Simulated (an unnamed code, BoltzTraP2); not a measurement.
## Te2Mo: deformation potentials from strained cells

Aim: how do the band edges of Te2Mo move and split under small strains?

Main program and level: unnamed code; DFT LDA, scalar-relativistic, plane waves, PAW.

**What experiment says.**

“Surface transport and band gap structure of exfoliated 2H-MoTe2 crystals” (2014, arxiv:1407.1219) reports for MoTe2, 2H (alpha), by scanning tunneling spectroscopy (um-thick flakes cleaved in ultrahigh vacuum, 77 K): band gap (smallest (indirect) quasiparticle gap from STS band onsets) 0.96 ± 0.02 eV [Surface tunneling gap from averaged dI/dV curve, with band onsets linearly extrapolated …].

### Step 1. Starting point

It takes space group P6_3/mmc (No. 194, hexagonal). Conventional cell: a = 3.518 Å, b = 3.518 Å, c = 13.974 Å, α = 90.00°, β = 90.00°, γ = 120.00°. Nearest to Te lie 3 Mo at 2.72 Å. Nearest to Mo lie 6 Te at 2.72 Å. Farther neighbours and most contacts between anions are not listed.

### Step 2. Run at the given cell

The cell keeps its given size, so that the results do not carry the functional's error in volume. The ions relax in it.

The input, input.yaml:

```yaml
crystal:
  lattice:
    - [3.5182, 0.0, 0.0]
    - [-1.7591, 3.046851, 0.0]
    - [0.0, 0.0, 13.9736]
  atoms:
    - { symbol: Te, position: [0.333333, 0.666667, 0.621] }
    - { symbol: Te, position: [0.666667, 0.333333, 0.121] }
    - { symbol: Te, position: [0.333333, 0.666667, 0.879] }
    - { symbol: Te, position: [0.666667, 0.333333, 0.379] }
    - { symbol: Mo, position: [0.333333, 0.666667, 0.25] }
    - { symbol: Mo, position: [0.666667, 0.333333, 0.75] }
kpoints:
  mp_grid: { grid: [9, 9, 2] }
hamiltonian:
  xc: lda
scf:
  occupations: { method: gaussian, width: 0.02 }
output:
  forces: true
  stress: true
  eigenvalues: true
  populations: true
  write_density: true
  write_potential: true
  elf: true
  volumetric_format: npy
relax:
  adjacent_minimum: "off"
  f_tol: 0.001
  max_steps: 60
```

The run is started by

```bash
$ dft run input.yaml --threads 4 --pin off --max-ram 16384MiB --backend cpu --events-out ev --progress --plain --runs-dir out
```

Numbers of over 12 decimals in the logs are rounded to 6 here.

Output:

```text
[...]
- { symbol: Te, position: [0.333333, 0.666667, 0.877503] }
    - { symbol: Te, position: [0.666667, 0.333333, 0.377503] }
    - { symbol: Mo, position: [0.333333, 0.666667, 0.25] }
    - { symbol: Mo, position: [0.666667, 0.333333, 0.750000] }
--- Löwdin populations: 6 sites ---
  site symbol       q [e]
     0     Te     15.8706
     1     Te     15.8706
     2     Te     15.8706
     3     Te     15.8706
     4     Mo     14.0663
     5     Mo     14.0663
  spilling = 0.004184 (of n_electrons = 92.000000)
[key lines of the parts left out:]
SCF converged after 2 iterations
Free energy (F): -36996.220855 eV
Fermi energy:    12.569265 eV
P = ⅓ Tr σ = -1.7973 GPa (-17.973 kbar)
```

Wall time 12 s (4 threads of Arm Neoverse V2, shared host); peak memory 0.57 GiB.

Step by step:

```csv
step,energy less that of the first step (eV),largest force component (eV/Å)
1,0.0000,0.2935
2,0.0926,0.9155
3,-0.0123,0.0159
4,-0.0124,0.0001
5,-0.0124,0.0001
```

Relaxation step 2 was tried and not accepted.

The run keeps the 24 symmetry operations that it works with, so distortions that break them were not tested.

The atoms that moved most (Å):

```csv
atom,dx,dy,dz,length
Te1,0.000,0.000,0.021,0.021
Te4,0.000,0.000,-0.021,0.021
Te3,0.000,0.000,-0.021,0.021
Te2,0.000,0.000,0.021,0.021
```

The relaxed structure:

```xyz
6
Lattice="3.5182 0.0000 0.0000 -1.7591 3.0469 0.0000 0.0000 0.0000 13.9736" Properties=species:S:1:pos:R:3 pbc="T T T"
Te    0.0000    2.0312    8.6985
Te    1.7591    1.0156    1.7117
Te    0.0000    2.0312   12.2619
Te    1.7591    1.0156    5.2751
Mo    0.0000    2.0312    3.4934
Mo    1.7591    1.0156   10.4802
```

Numbers from this step:

```yaml
free_energy: -36996.2209 eV
pressure: -1.797 GPa
energy_per_atom: -6166.0368 eV
volume_per_atom: 24.96 Å³
vbm_k: 0, 0, 0
cbm_k: 0.2222, 0.2222, 0
gap_on_the_ground_state_mesh: 0.7674 eV
direct_gap_on_the_ground_state_mesh: 1.017 eV
```

The relaxation ends 2.1 meV an atom lower, with a largest force component of 5.1e-5 eV/Å.

### Step 3. Curvature at the band edges

Central differences along 13 directions give the curvature at each extremum. Two step lengths are used, which the caption names.

The input, input.yaml:

```yaml
crystal:
  lattice:
    - [3.518200245, 0.0, 0.0]
    - [-1.7591001225, 3.0468507878, 0.0]
    - [0.0, 0.0, 13.9736]
  atoms:
    - { symbol: Te, position: [0.3333333333, 0.6666666667, 0.6224968177] }
    - { symbol: Te, position: [0.6666666667, 0.3333333333, 0.1224968177] }
    - { symbol: Te, position: [0.3333333333, 0.6666666667, 0.8775031823] }
    - { symbol: Te, position: [0.6666666667, 0.3333333333, 0.3775031823] }
    - { symbol: Mo, position: [0.3333333333, 0.6666666667, 0.25] }
    - { symbol: Mo, position: [0.6666666667, 0.3333333333, 0.75] }
kpoints:
  mp_grid: { grid: [9, 9, 2] }
hamiltonian:
  xc: lda
scf:
  occupations: { method: gaussian, width: 0.01 }
  n_extra_bands: 12
output:
  eigenvalues: true
  eigenstates:
    kpoints:
      - [0.196734769, 0.19673326, 0.0]
      - [0.201214281, 0.194493504, 0.0]
      - [0.196734769, 0.200612631, 0.0]
      - [0.196734769, 0.19673326, 0.01779174]
      - [0.199902262, 0.197892643, 0.0]
      - [0.199902262, 0.192406384, 0.0]
      - [0.199902262, 0.195149513, 0.01258066]
      - [0.199902262, 0.195149513, -0.01258066]
      [... 204 more points cut here ...]
checkpoint:
  read: start.run
  write: ck
  compress: false
  write_wavefunctions: false
  write_every: 100000
```

Output:

```text
[...]
Crystal: 6 atoms, lattice volume = 149.789 Å³
Basis set: ecut = 420 eV, 2909 PW (Γ)
Bands: 58, of which v1, the nominal top of the filled ones, is band 46 counted from 1 (45 counted from 0)
Symmetry: 24 space group operations
[...]
k-points: 24 of 162
[...]
--- Band table (eV; the first three rows and the last of 24) ---
  k-point 0: bands = [... 42 lower, 11.0823, 11.1343, 11.8492, 12.1860, 15.0601, 15.0601, 15.1791, 15.1791, ... 8 higher]
  k-point 1: bands = [... 42 lower, 11.0660, 11.0660, 12.1017, 12.1017, 15.0968, 15.0968, 15.0968, 15.0968, ... 8 higher]
  k-point 2: bands = [... 42 lower, 11.0487, 11.1727, 11.9949, 12.0699, 14.5546, 14.5784, 14.5800, 14.7019, ... 8 higher]
  k-point 23: bands = [... 42 lower, 10.1994, 10.1994, 11.9138, 11.9138, 13.0710, 13.0710, 13.8316, 13.8316, ... 8 higher]
[key lines of the parts left out:]
SCF converged after 3 iterations
Free energy (F): -36996.220855 eV
Fermi energy:    12.569615 eV
```

Wall time 20 s (4 threads); peak memory 1 GiB; 77 s of CPU time.

This step gave:

```
gap                             : 0.693 eV
least direct gap at the extrema : 1.017 eV
```

Principal masses from central differences at 0.008 and 0.03 1/Å; none where several bands meet, where no mass tensor could be fitted or where the gap at the point is too small for a parabola. Band extrema:

```csv
band,point,k1,k2,k3,valleys in the zone,degeneracy,E - E_VBM (eV),direct gap there (eV),m1 (m_e),m2 (m_e),m3 (m_e),DOS mass of one valley (m_e),conductivity mass (m_e),non-parabolicity (1/eV)
conduction,Γ-K 0.59,0.1967,0.1967,0,6,1,0.693,1.352,0.375,0.463,0.76,0.509,0.488,-
conduction,K,0.3333,0.3333,0,2,2,0.8799,1.017,-,-,-,-,-,-
valence,Γ,0,0,0,1,1,0,2.874,1.17,1.17,2.7,1.55,1.44,-
valence,K,0.3333,0.3333,0,2,1,-0.1369,1.017,0.624,0.624,0.916,0.71,0.699,-
```

The refined gap is 0.693 eV, 74 meV under the value on the ground-state mesh, which misses an extremum. Spin–orbit coupling is left out, and with these heavy atoms it can move the edges and change the masses.

### Step 4. Strained cell: uniform, +0.5 %

Uniform scaling of the cell gives the volume potentials and the stiffness against it.

The cell differs from the one that the last finished run ended in (a 3.518 → 3.536 Å, b 3.518 → 3.536 Å, c 13.974 → 14.043 Å).

The input, input.yaml:

```yaml
crystal:
  lattice:
    - [3.5357912463, 0.0, 0.0]
    - [-1.7678956231, 3.0620850417, 0.0]
    - [0.0, 0.0, 14.043468]
  atoms:
    - { symbol: Te, position: [0.3333333333, 0.6666666667, 0.6224968177] }
    - { symbol: Te, position: [0.6666666667, 0.3333333333, 0.1224968177] }
    - { symbol: Te, position: [0.3333333333, 0.6666666667, 0.8775031823] }
    - { symbol: Te, position: [0.6666666667, 0.3333333333, 0.3775031823] }
    - { symbol: Mo, position: [0.3333333333, 0.6666666667, 0.25] }
    - { symbol: Mo, position: [0.6666666667, 0.3333333333, 0.75] }
kpoints:
  mp_grid: { grid: [9, 9, 2] }
hamiltonian:
  xc: lda
scf:
  occupations: { method: gaussian, width: 0.01 }
  n_extra_bands: 9
output:
  forces: true
  stress: true
  eigenvalues: true
  eigenstates:
    kpoints:
      - [-0.393468029, 0.19673326, 0.0]
      - [-0.196734769, -0.19673326, 0.0]
      - [-0.196734769, 0.393468029, 0.0]
      - [0.333333333, 0.333333333, 0.0]
      - [0.0, 0.0, 0.0]
  write_potential: true
  volumetric_format: npy
relax:
  adjacent_minimum: "off"
  f_tol: 0.002
  max_steps: 30
```

Output:

```text
[...]
Crystal: 6 atoms, lattice volume = 152.047 Å³
Basis set: ecut = 420 eV, 2969 PW (Γ)
Bands: 55, of which v1, the nominal top of the filled ones, is band 46 counted from 1 (45 counted from 0)
Symmetry: 24 space group operations
[...]
k-points: 24 of 162
[...]
F+E_penalty+E_count = -36996.19131473 eV   max|allowed force component| = 8.187e-5 eV/Å
  atoms:
    - { symbol: Te, position: [0.333333, 0.666667, 0.623548] }
    - { symbol: Te, position: [0.666667, 0.333333, 0.123548] }
    - { symbol: Te, position: [0.333333, 0.666667, 0.876452] }
    - { symbol: Te, position: [0.666667, 0.333333, 0.376452] }
    - { symbol: Mo, position: [0.333333, 0.666667, 0.25] }
    - { symbol: Mo, position: [0.666667, 0.333333, 0.750000] }
[key lines of the parts left out:]
SCF converged after 5 iterations
Free energy (F): -36996.191315 eV
Fermi energy:    12.329705 eV
P = ⅓ Tr σ = -2.3847 GPa (-23.847 kbar)
```

Elapsed: 11 s, on 4 threads; peak memory 0.55 GiB; 41 s of CPU time.

The steps of the relaxation:

```csv
step,energy less that of the first step (eV),largest force component (eV/Å)
1,0.0000,0.2070
2,0.0457,0.6313
3,-0.0061,0.0133
4,-0.0062,0.0001
```

Relaxation step 2 was tried and not accepted.

The run keeps the 24 symmetry operations that it works with, so distortions that break them were not tested.

The atoms that moved most (Å):

```csv
atom,dx,dy,dz,length
Te3,0.000,0.000,-0.015,0.015
Te4,0.000,0.000,-0.015,0.015
Te2,0.000,0.000,0.015,0.015
Te1,0.000,0.000,0.015,0.015
```

Final coordinates:

```xyz
6
Lattice="3.5358 0.0000 0.0000 -1.7679 3.0621 0.0000 0.0000 0.0000 14.0435" Properties=species:S:1:pos:R:3 pbc="T T T"
Te    0.0000    2.0414    8.7568
Te    1.7679    1.0207    1.7350
Te    0.0000    2.0414   12.3084
Te    1.7679    1.0207    5.2867
Mo    0.0000    2.0414    3.5109
Mo    1.7679    1.0207   10.5326
```

From the run's Fermi level; bands 1 to 46 are filled. Levels at the listed points:

```csv
k1,k2,k3,band 44 (eV),band 45 (eV),band 46 (eV),band 47 (eV),band 48 (eV),band 49 (eV)
-0.3935,0.1967,0,-1.519,-1.185,-1.083,0.318,1.019,1.052
-0.1967,-0.1967,0,-1.519,-1.185,-1.083,0.318,1.019,1.052
-0.1967,0.3935,0,-1.519,-1.185,-1.083,0.318,1.019,1.052
0.3333,0.3333,0,-2.217,-0.7608,-0.5514,0.4322,0.4322,0.8424
0,0,0,-1.395,-0.7474,-0.3901,2.429,2.429,2.538
```

The pressure is -2.38 GPa.

First to last step the energy falls by 0.006 eV; the largest move, 0.015 Å, is that of Te3 and 3 other atoms alike.

### Step 5. Strained cell: uniform, -0.5 %

The opposite sign, so that central differences cancel the even orders.

The cell differs from the one that the last finished run ended in (a 3.536 → 3.501 Å, b 3.536 → 3.501 Å, c 14.043 → 13.904 Å).

Changes to input.yaml since step 4:

```diff
@@ -2,5 +2,5 @@
   lattice:
-    - [3.5357912463, 0.0, 0.0]
-    - [-1.7678956231, 3.0620850417, 0.0]
-    - [0.0, 0.0, 14.043468]
+    - [3.5006092438, 0.0, 0.0]
+    - [-1.7503046219, 3.0316165339, 0.0]
+    - [0.0, 0.0, 13.903732]
   atoms:
```

Output:

```text
[...]
Crystal: 6 atoms, lattice volume = 147.553 Å³
Basis set: ecut = 420 eV, 2837 PW (Γ)
Bands: 55, of which v1, the nominal top of the filled ones, is band 46 counted from 1 (45 counted from 0)
Symmetry: 24 space group operations
[...]
k-points: 24 of 162
[...]
F+E_penalty+E_count = -36996.24157139 eV   max|allowed force component| = 1.337e-5 eV/Å
  atoms:
    - { symbol: Te, position: [0.333333, 0.666667, 0.621440] }
    - { symbol: Te, position: [0.666667, 0.333333, 0.121440] }
    - { symbol: Te, position: [0.333333, 0.666667, 0.878560] }
    - { symbol: Te, position: [0.666667, 0.333333, 0.378560] }
    - { symbol: Mo, position: [0.333333, 0.666667, 0.25] }
    - { symbol: Mo, position: [0.666667, 0.333333, 0.750000] }
[key lines of the parts left out:]
SCF converged after 5 iterations
Free energy (F): -36996.241571 eV
Fermi energy:    12.814910 eV
P = ⅓ Tr σ = -1.1590 GPa (-11.590 kbar)
```

It took 13 s on 4 threads; peak memory 0.56 GiB; 49 s of CPU time.

The steps of the relaxation:

```csv
step,energy less that of the first step (eV),largest force component (eV/Å)
1,0.0000,0.2178
2,0.0500,0.6168
3,-0.0063,0.0135
4,-0.0063,0.0080
5,-0.0064,0.0000
```

Relaxation step 2 was tried and not accepted.

The run keeps the 24 symmetry operations that it works with, so distortions that break them were not tested.

The atoms that moved most (Å):

```csv
atom,dx,dy,dz,length
Te1,0.000,0.000,-0.015,0.015
Te3,0.000,0.000,0.015,0.015
Te4,0.000,0.000,0.015,0.015
Te2,0.000,0.000,-0.015,0.015
```

The relaxed structure:

```cif
data_structure
_symmetry_space_group_name_H-M 'P 1'
_symmetry_Int_Tables_number 1
_cell_length_a 3.5006
_cell_length_b 3.5006
_cell_length_c 13.9037
_cell_angle_alpha 90.000
_cell_angle_beta 90.000
_cell_angle_gamma 120.000
_cell_volume 147.55
loop_
_atom_site_label
_atom_site_type_symbol
_atom_site_fract_x
_atom_site_fract_y
_atom_site_fract_z
_atom_site_occupancy
Te1 Te 0.33333 0.66667 0.62144 1
Te2 Te 0.66667 0.33333 0.12144 1
Te3 Te 0.33333 0.66667 0.87856 1
Te4 Te 0.66667 0.33333 0.37856 1
Mo5 Mo 0.33333 0.66667 0.25000 1
Mo6 Mo 0.66667 0.33333 0.75000 1
```

From the run's Fermi level; bands 1 to 46 are filled. Levels at the listed points:

```csv
k1,k2,k3,band 44 (eV),band 45 (eV),band 46 (eV),band 47 (eV),band 48 (eV),band 49 (eV)
-0.3935,0.1967,0,-1.536,-1.142,-1.002,0.3002,1.105,1.158
-0.1967,-0.1967,0,-1.536,-1.142,-1.002,0.3002,1.105,1.158
-0.1967,0.3935,0,-1.536,-1.142,-1.002,0.3002,1.105,1.158
0.3333,0.3333,0,-2.224,-0.7399,-0.4903,0.5603,0.5603,0.7672
0,0,0,-1.443,-0.691,-0.3765,2.552,2.552,2.683
```

The pressure is -1.16 GPa.

From the first step to the last the energy fell by 0.006 eV, and the largest move was 0.015 Å (Te1 and 3 other atoms alike).

### Step 6. Strained cell: along x, +0.5 %

A stretch along x gives the potentials and stresses for that axis.

The cell differs from the one that the last finished run ended in (a 3.501 → 3.536 Å, b 3.501 → 3.523 Å, c 13.904 → 13.974 Å).

Changes to input.yaml since step 5:

```diff
@@ -2,5 +2,5 @@
   lattice:
-    - [3.5006092438, 0.0, 0.0]
-    - [-1.7503046219, 3.0316165339, 0.0]
-    - [0.0, 0.0, 13.903732]
+    - [3.5357912463, 0.0, 0.0]
+    - [-1.7678956231, 3.0468507878, 0.0]
+    - [0.0, 0.0, 13.9736]
   atoms:
```

Output:

```text
[...]
Crystal: 6 atoms, lattice volume = 150.538 Å³
Basis set: ecut = 420 eV, 2909 PW (Γ)
Bands: 55, of which v1, the nominal top of the filled ones, is band 46 counted from 1 (45 counted from 0)
Symmetry: 8 space group operations
[...]
k-points: 50 of 162
[...]
F+E_penalty+E_count = -36996.20886035 eV   max|allowed force component| = 3.303e-4 eV/Å
  atoms:
    - { symbol: Te, position: [0.333005, 0.666009, 0.622723] }
    - { symbol: Te, position: [0.666995, 0.333991, 0.122723] }
    - { symbol: Te, position: [0.333005, 0.666009, 0.877277] }
    - { symbol: Te, position: [0.666995, 0.333991, 0.377277] }
    - { symbol: Mo, position: [0.333259, 0.666517, 0.25] }
    - { symbol: Mo, position: [0.666741, 0.333483, 0.750000] }
[key lines of the parts left out:]
SCF converged after 5 iterations
Free energy (F): -36996.208860 eV
Fermi energy:    12.495082 eV
P = ⅓ Tr σ = -2.0618 GPa (-20.618 kbar)
```

The job ended after 20 s (4 threads; peak memory 0.66 GiB; 79 s of CPU time).

Hardly anything moved in the relaxation; the energy changed by under 0.2 meV an atom.

From the run's Fermi level; bands 1 to 46 are filled. Levels at the listed points:

```csv
k1,k2,k3,band 44 (eV),band 45 (eV),band 46 (eV),band 47 (eV),band 48 (eV),band 49 (eV)
-0.3935,0.1967,0,-1.535,-1.167,-1.052,0.3122,1.035,1.053
-0.1967,-0.1967,0,-1.525,-1.185,-1.073,0.3059,1.044,1.085
-0.1967,0.3935,0,-1.525,-1.185,-1.073,0.3059,1.044,1.085
0.3333,0.3333,0,-2.213,-0.761,-0.5372,0.4602,0.4614,0.8123
0,0,0,-1.419,-0.7102,-0.3796,2.438,2.47,2.556
```

### Step 7. Strained cell: along x, -0.5 %

The same strain reversed: the difference of the two runs gives the linear term.

The cell differs from the one that the last finished run ended in (a 3.536 → 3.501 Å, b 3.523 → 3.514 Å, γ 120.1 → 119.9°).

Changes to input.yaml since step 6:

```diff
@@ -2,4 +2,4 @@
   lattice:
-    - [3.5357912463, 0.0, 0.0]
-    - [-1.7678956231, 3.0468507878, 0.0]
+    - [3.5006092438, 0.0, 0.0]
+    - [-1.7503046219, 3.0468507878, 0.0]
     - [0.0, 0.0, 13.9736]
```

Output:

```text
[...]
Crystal: 6 atoms, lattice volume = 149.040 Å³
Basis set: ecut = 420 eV, 2885 PW (Γ)
Bands: 55, of which v1, the nominal top of the filled ones, is band 46 counted from 1 (45 counted from 0)
Symmetry: 8 space group operations
[...]
k-points: 50 of 162
[...]
F+E_penalty+E_count = -36996.22997338 eV   max|allowed force component| = 1.729e-3 eV/Å
  atoms:
    - { symbol: Te, position: [0.333773, 0.667546, 0.622265] }
    - { symbol: Te, position: [0.666227, 0.332454, 0.122265] }
    - { symbol: Te, position: [0.333773, 0.667546, 0.877735] }
    - { symbol: Te, position: [0.666227, 0.332454, 0.377735] }
    - { symbol: Mo, position: [0.333276, 0.666553, 0.25] }
    - { symbol: Mo, position: [0.666724, 0.333447, 0.750000] }
[key lines of the parts left out:]
SCF converged after 2 iterations
Free energy (F): -36996.229973 eV
Fermi energy:    12.642462 eV
P = ⅓ Tr σ = -1.5285 GPa (-15.285 kbar)
```

Wall time 19 s (4 threads); peak memory 0.66 GiB; 73 s of CPU time.

Hardly anything moved in the relaxation; the energy changed by under 0.2 meV an atom.

From the run's Fermi level; bands 1 to 46 are filled. Levels at the listed points:

```csv
k1,k2,k3,band 44 (eV),band 45 (eV),band 46 (eV),band 47 (eV),band 48 (eV),band 49 (eV)
-0.3935,0.1967,0,-1.517,-1.157,-1.03,0.3089,1.09,1.16
-0.1967,-0.1967,0,-1.527,-1.138,-1.01,0.3154,1.083,1.128
-0.1967,0.3935,0,-1.527,-1.138,-1.01,0.3154,1.083,1.128
0.3333,0.3333,0,-2.218,-0.735,-0.501,0.5341,0.5355,0.8014
0,0,0,-1.444,-0.7282,-0.3856,2.513,2.547,2.635
```

### Step 8. Strained cell: along z, +0.5 %

A stretch along z gives the potentials and stresses for that axis.

The cell differs from the one that the last finished run ended in (a 3.501 → 3.518 Å, c 13.974 → 14.043 Å; other edges change by under 0.2 %).

Changes to input.yaml since step 7:

```diff
@@ -2,5 +2,5 @@
   lattice:
-    - [3.5006092438, 0.0, 0.0]
-    - [-1.7503046219, 3.0468507878, 0.0]
-    - [0.0, 0.0, 13.9736]
+    - [3.518200245, 0.0, 0.0]
+    - [-1.7591001225, 3.0468507878, 0.0]
+    - [0.0, 0.0, 14.043468]
   atoms:
```

Output:

```text
[...]
Crystal: 6 atoms, lattice volume = 150.538 Å³
Basis set: ecut = 420 eV, 2957 PW (Γ)
Bands: 55, of which v1, the nominal top of the filled ones, is band 46 counted from 1 (45 counted from 0)
Symmetry: 24 space group operations
[...]
k-points: 24 of 162
[...]
F+E_penalty+E_count = -36996.21644751 eV   max|allowed force component| = 8.674e-5 eV/Å
  atoms:
    - { symbol: Te, position: [0.333333, 0.666667, 0.623099] }
    - { symbol: Te, position: [0.666667, 0.333333, 0.123099] }
    - { symbol: Te, position: [0.333333, 0.666667, 0.876901] }
    - { symbol: Te, position: [0.666667, 0.333333, 0.376901] }
    - { symbol: Mo, position: [0.333333, 0.666667, 0.250000] }
    - { symbol: Mo, position: [0.666667, 0.333333, 0.75] }
[key lines of the parts left out:]
SCF converged after 4 iterations
Free energy (F): -36996.216448 eV
Fermi energy:    12.475981 eV
P = ⅓ Tr σ = -1.8661 GPa (-18.661 kbar)
```

The job ended after 10 s (4 threads; peak memory 0.56 GiB).

From the run's Fermi level; bands 1 to 46 are filled. Levels at the listed points:

```csv
k1,k2,k3,band 44 (eV),band 45 (eV),band 46 (eV),band 47 (eV),band 48 (eV),band 49 (eV)
-0.3935,0.1967,0,-1.515,-1.151,-1.036,0.3227,1.063,1.114
-0.1967,-0.1967,0,-1.515,-1.151,-1.036,0.3227,1.063,1.114
-0.1967,0.3935,0,-1.515,-1.151,-1.036,0.3227,1.063,1.114
0.3333,0.3333,0,-2.223,-0.7351,-0.516,0.5049,0.5049,0.8315
0,0,0,-1.426,-0.7669,-0.397,2.504,2.504,2.616
```

The relaxation ends 0.3 meV an atom lower, with a largest force component of 8.7e-5 eV/Å.

(Continued in part 2 of 2.)

[Launcher and loader lines and one remark on files are left out of these logs.]

[Logs are printed without paths, hosts, clocks, repeated set-up lines and the standing remarks that a program may print on its own settings, such as how far it seeks lower states.]

[Hosts, paths, dates, database ids (printed as entryN), source tags and the programs' standing remarks are cut or masked in the printed files.]
